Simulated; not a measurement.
# Phonon-limited resistivity of tungsten: transport Debye temperature, temperature coefficient and extrapolation to 800 K

The resistance of a tungsten filament or heater is often used to judge its temperature. That needs the temperature coefficient near room temperature and a rule for going beyond the known range. Here both are drawn from five computed resistivities of body-centred cubic tungsten, and the rule is tested on a sixth, at 800 K, kept out of the fit. The working is a first attempt and contains one wrong step, which is found and corrected further on.

## From the Boltzmann equation to a straight line

The lowest variational solution of the Boltzmann equation, with a rigidly displaced Fermi surface as trial function, gives

$$\rho=C\,T\int_0^\infty\frac{d\omega}{\omega}\,\alpha^2F_{\rm tr}(\omega)\left[\frac{x/2}{\sinh(x/2)}\right]^2,\qquad x=\frac{\hbar\omega}{k_BT}.$$

The constant $C$ holds the density of states and the velocities at the Fermi level. Taking it as independent of temperature assumes that these hardly vary within $k_BT$ of that level.

With $y=x/2$, the series $\sinh y/y=1+y^2/6+y^4/120+\dots$ has the square $1+y^2/3+2y^4/45+\dots$, whose inverse is $1-y^2/3+y^4/15-\dots$. The bracket is therefore

$$\left[\frac{x/2}{\sinh(x/2)}\right]^2=1-\frac{x^2}{12}+\frac{x^4}{240}-\dots$$

Let $\mu_n$ be the mean of $(\hbar\omega/k_B)^n$ under the weight $\alpha^2F_{\rm tr}/\omega$, and $A=C\int d\omega\,\alpha^2F_{\rm tr}/\omega$. Then

$$\rho=AT\left[1-\frac{\mu_2}{12T^2}+\frac{\mu_4}{240T^4}-\dots\right].$$

The Bloch-Grüneisen model takes one Debye branch. Its spectrum gives a factor $\omega^2$, and the weak effect of small-angle scattering on the current gives another, so $\alpha^2F_{\rm tr}\propto\omega^4$ up to a cut-off $k_B\theta_R/\hbar$. In units of temperature,

$$\mu_2=\frac{\int_0^{\theta_R}t^5dt}{\int_0^{\theta_R}t^3dt}=\frac{\theta_R^6/6}{\theta_R^4/4}=\frac23\theta_R^2,\qquad \mu_4=\frac{\theta_R^8/8}{\theta_R^4/4}=\frac12\theta_R^4,$$

$$\rho=AT\left[1-\frac{\theta_R^2}{18T^2}+\frac{\theta_R^4}{480T^4}-\dots\right].$$

The high-temperature form keeps the first two terms. With $Y=10^3\rho/T$ (in nΩ cm/K when $\rho$ is in µΩ cm) and $X=10^6/T^2$ ($T$ in K), it is a straight line:

$$Y=a+bX,\qquad a=10^3A,\qquad b=-\frac{10^3A\,\theta_R^2}{18\times10^6}.$$

## The fit

All resistivities come from density-functional calculations with the PBE functional, for a harmonic lattice at fixed volume. They solve the complete linearised Boltzmann equation, whereas the law above rests on its lowest variational solution. The fitted $\theta_R$ therefore also takes up part of the difference between the two. Starting structures of one or more of the runs came from the Crystallography Open Database.

| quantity | symbol | value | unit | origin |
| --- | --- | --- | --- | --- |
| withheld temperature | $T^*$ | 800 | K | setting of the series |
| resistivity at 300 K (from the table) | $\rho_1$ | 5.662 | µΩ cm | computed [1] |
| resistivity at 400 K (from the table) | $\rho_2$ | 7.694 | µΩ cm | computed [1] |

[1] Computed: unnamed code, DFT PBE, scalar-relativistic, plane waves, PAW.

Fitted rows; u = X less its mean, w = Y less its mean; the sums of the last two columns are S_xx and S_xy (computed: unnamed code, DFT PBE, scalar-relativistic, plane waves, PAW):

| T (K) | ρ (µΩ cm) | X | Y | u | w | u² | u·w |
| --- | --- | --- | --- | --- | --- | --- | --- |
| 100 | 1.232 | 100.000 | 12.320 | 62.6390 | −4.5552 | 3923.6 | −285.33 |
| 150 | 2.429 | 44.444 | 16.193 | 7.0830 | −0.6822 | 50.2 | −4.83 |
| 200 | 3.551 | 25.000 | 17.755 | −12.3610 | 0.8798 | 152.8 | −10.88 |
| 300 | 5.662 | 11.111 | 18.873 | −26.2500 | 1.9978 | 689.1 | −52.44 |
| 400 | 7.694 | 6.250 | 19.235 | −31.1110 | 2.3598 | 967.9 | −73.42 |
| sum |  | 186.805 | 84.376 |  |  | 5783.6 | −426.90 |
| mean |  | 37.3610 | 16.8752 |  |  |  |  |

Least squares gives the slope and intercept, both in nΩ cm/K:

$$b=\frac{S_{xy}}{S_{xx}}=\frac{-426.90}{5783.6}=-0.0738,$$

$$a=\bar Y-b\bar X=16.8752+0.0738\times37.3610=19.6324.$$

Residuals of the line, Y less (intercept + slope × X) (arithmetic):

| X | Y | line | residual |
| --- | --- | --- | --- |
| 100.000 | 12.320 | 12.2524 | 0.0676 |
| 44.444 | 16.193 | 16.3524 | −0.1594 |
| 25.000 | 17.755 | 17.7874 | −0.0324 |
| 11.111 | 18.873 | 18.8124 | 0.0606 |
| 6.250 | 19.235 | 19.1712 | 0.0638 |

The scatter is the root of the sum of squared residuals divided by $n-2=3$, which gives $s=0.11$ nΩ cm/K. The transport Debye temperature is

$$\theta_R=\sqrt{\frac{-18\times10^6\,b}{a}}=\sqrt{\frac{18\times10^6\times0.0738}{19.6324}}=260\ \text{K}.$$

## The temperature coefficient, first attempt

At 293 K the fitted law gives

$$\rho_{293}=\frac{293}{10^3}\left(19.6324-0.0738\times\frac{10^6}{293^2}\right)=5.500\ \text{µΩ cm}.$$

Near room temperature the resistivity of a metal is proportional to $T$, so $(1/\rho)\,d\rho/dT=1/T$ and

$$\alpha_{293}=\frac{1}{293\ \text{K}}=3.41\times10^{-3}\ \text{K}^{-1}.$$

## A check that fails

Proportionality can be tested on the rows at 300 and 400 K. The temperature rises by a factor 1.333, but the resistivity rises by $7.694/5.662=1.359$. The column $Y$ says the same: it should be level, and it is still climbing at 400 K.

The fault is the word "proportional". The resistivity is nearly linear in $T$ here, but the line through these two rows meets the temperature axis above absolute zero and has a negative intercept. The slope $d\rho/dT$ is therefore larger than $\rho/T$. The fitted law has to be differentiated:

$$\rho=AT+\frac{B}{T},\qquad \frac{d\rho}{dT}=A-\frac{B}{T^2},\qquad B=10^3b<0,$$

$$\alpha_{293}=\frac{\left(19.6324+0.0738\times10^6/293^2\right)/10^3}{5.500}=3.73\times10^{-3}\ \text{K}^{-1}.$$

This value replaces that of the first attempt, which was too low by nearly a tenth. As a check, the mean slope between 300 and 400 K, 0.02032 µΩ cm/K, divided by $\rho_{293}$ gives roughly $3.7\times10^{-3}$ K⁻¹. It should be slightly lower than the coefficient at 293 K, because the slope falls towards $A$ on heating.

## Prediction for 800 K

With $X^*=10^6/800^2=1.562$,

$$\rho^*=\frac{800}{10^3}\left(19.6324-0.0738\times1.562\right)=15.61\ \text{µΩ cm}.$$

The standard error of $Y$ at this point is

$$\sigma_{\rm pred}=0.11\sqrt{1+\frac15+\frac{(1.562-37.3610)^2}{5783.6}}=0.13\ \text{nΩ cm/K},$$

or about 0.1 µΩ cm in $\rho^*$. A plain straight line through the two nearest fitted rows gives

$$\rho^*_{\rm lin}=7.694+0.02032\times(800-400)=15.82\ \text{µΩ cm}.$$

| quantity | by hand | reference | unit | hand value less reference |
| --- | --- | --- | --- | --- |
| ρ at 800 K, series | 15.61 | 15.56 (a) | µΩ cm | +0.050 (+0.3 %) |
| the same, straight line | 15.82 | 15.56 (a) | µΩ cm | +0.26 (+1.7 %) |
| θ_R, against the Debye temperature of the second moment of the phonon spectrum | 260 | 294 (b) | K | −34.0 (−11.6 %) |

(a) Full calculation of the withheld temperature, by the program, DFT PBE, scalar-relativistic, plane waves, PAW.

(b) Full calculation, as in [1].

## How far the result can be trusted

At 800 K the law agrees with the full calculation within its standard error. The straight line is too high because it carries the steeper slope of 300 to 400 K upwards unchanged.

The agreement is partly luck, as the neglected $T^{-4}$ term shows. At 100 K that term is about 0.1 of the leading one, or 2 nΩ cm/K in $Y$, where the whole fall of $Y$ from 400 to 100 K is about 7. This one row supplies two thirds of $S_{xx}$, so it largely sets the slope. The residuals have the signs that a positive $T^{-4}$ term would leave: above the line at both ends of the range, below it at 150 and 200 K.

With the later terms of the series counted as well, the slope is too shallow for these rows by more than a quarter. Since $\theta_R$ goes as the square root of the slope, it is about 15 percent below what the whole integral would give for the same rows. That higher value would not describe the spectrum either. The lowest variational solution lies above the complete one in every fitted row, and by the largest fraction at 100 K. The complete resistivity thus falls more steeply towards the cold, and fitting the law to it pushes $\theta_R$ up. In the 260 K the two errors partly cancel.

The Debye temperature of the phonon spectrum is also defined differently. Its mean-square frequency is three fifths of the squared Debye temperature, where the transport weight gives two thirds. For equal mean squares, $\theta_R$ therefore lies a few percent below the 294 K of the phonon spectrum. The full calculation does find nearly the same mean square under the electron-phonon coupling as in the phonon spectrum. Nearly half of the gap in the table is thus a matter of definition, and the rest is what the two errors leave over. The gap is no evidence that transport favours softer modes.

A steeper line through the 400 K row would also raise the prediction at 800 K by more than 0.1 µΩ cm, well above the present miss. Other members of the computed series show what offsets this.

Further members of the series, neither fitted nor withheld (outside the range of the series, or beyond five rows) (computed: unnamed code, DFT PBE, scalar-relativistic, plane waves, PAW):

| T (K) | ρ (µΩ cm) |
| --- | --- |
| 20 | 0.002 |
| 50 | 0.180 |
| 80 | 0.755 |
| 273 | 5.103 |
| 500 | 9.692 |
| 600 | 11.670 |

The ratio $\rho/T$ is the same at 600 K and at 800 K, where the law wants a further rise of about half a percent. In the full calculation the lowest variational solution does keep rising there, while the complete solution, in which the displacement may differ from state to state and with energy, stays level. The flattening therefore comes from what the rigidly displaced Fermi surface leaves out. The density of states, which changes by several percent within $k_BT$ of the Fermi level, is a likely part of it.

At the cold end the two-term law fails outright. It turns negative below about 60 K, while the computed resistivity at 50 K is small but positive.

These comparisons test the law against a calculation, not against tungsten wire. The temperature coefficient at 293 K has not been compared with a measured one, so it should not be used to calibrate a filament or heater. The run warned of an eigensolver that had not converged, and the scattering mesh has an error of several percent that changes with temperature, so the absolute resistivities are less certain than the close agreement suggests. In a real wire, defects add a residual resistivity, and thermal expansion softens the phonons and bends the curve upwards at high temperature.

## The next calculation

The next step is to fit the same five rows with the Bloch-Grüneisen integral evaluated numerically, without the expansion. This would raise $\theta_R$ by some tens of kelvin, raise $\alpha_{293}$ by about two percent, and raise the 800 K prediction, moving it further above the full calculation. What then remained would not show all the physics missing from the law, because the higher $\theta_R$ would absorb part of it. The same fit to the lowest variational resistivities at these five temperatures would keep the two apart, and its $\theta_R$ should lie between the 260 K found here and the 294 K of the phonon spectrum.

Wall times in the study that this comes from, which may hold more runs than are used here (PBE, W, 1 atom, cutoff 420 eV), all on 4 threads of Arm Neoverse V2, shared host:

| run | k-mesh | q-mesh | dense mesh | wall time |
| --- | --- | --- | --- | --- |
| cell relaxation | 14×14×14 | – | – | 1.6 s |
| DFPT phonons and electron-phonon coupling | 18×18×18 | 6×6×6 | 24×24×24 | 12 min |
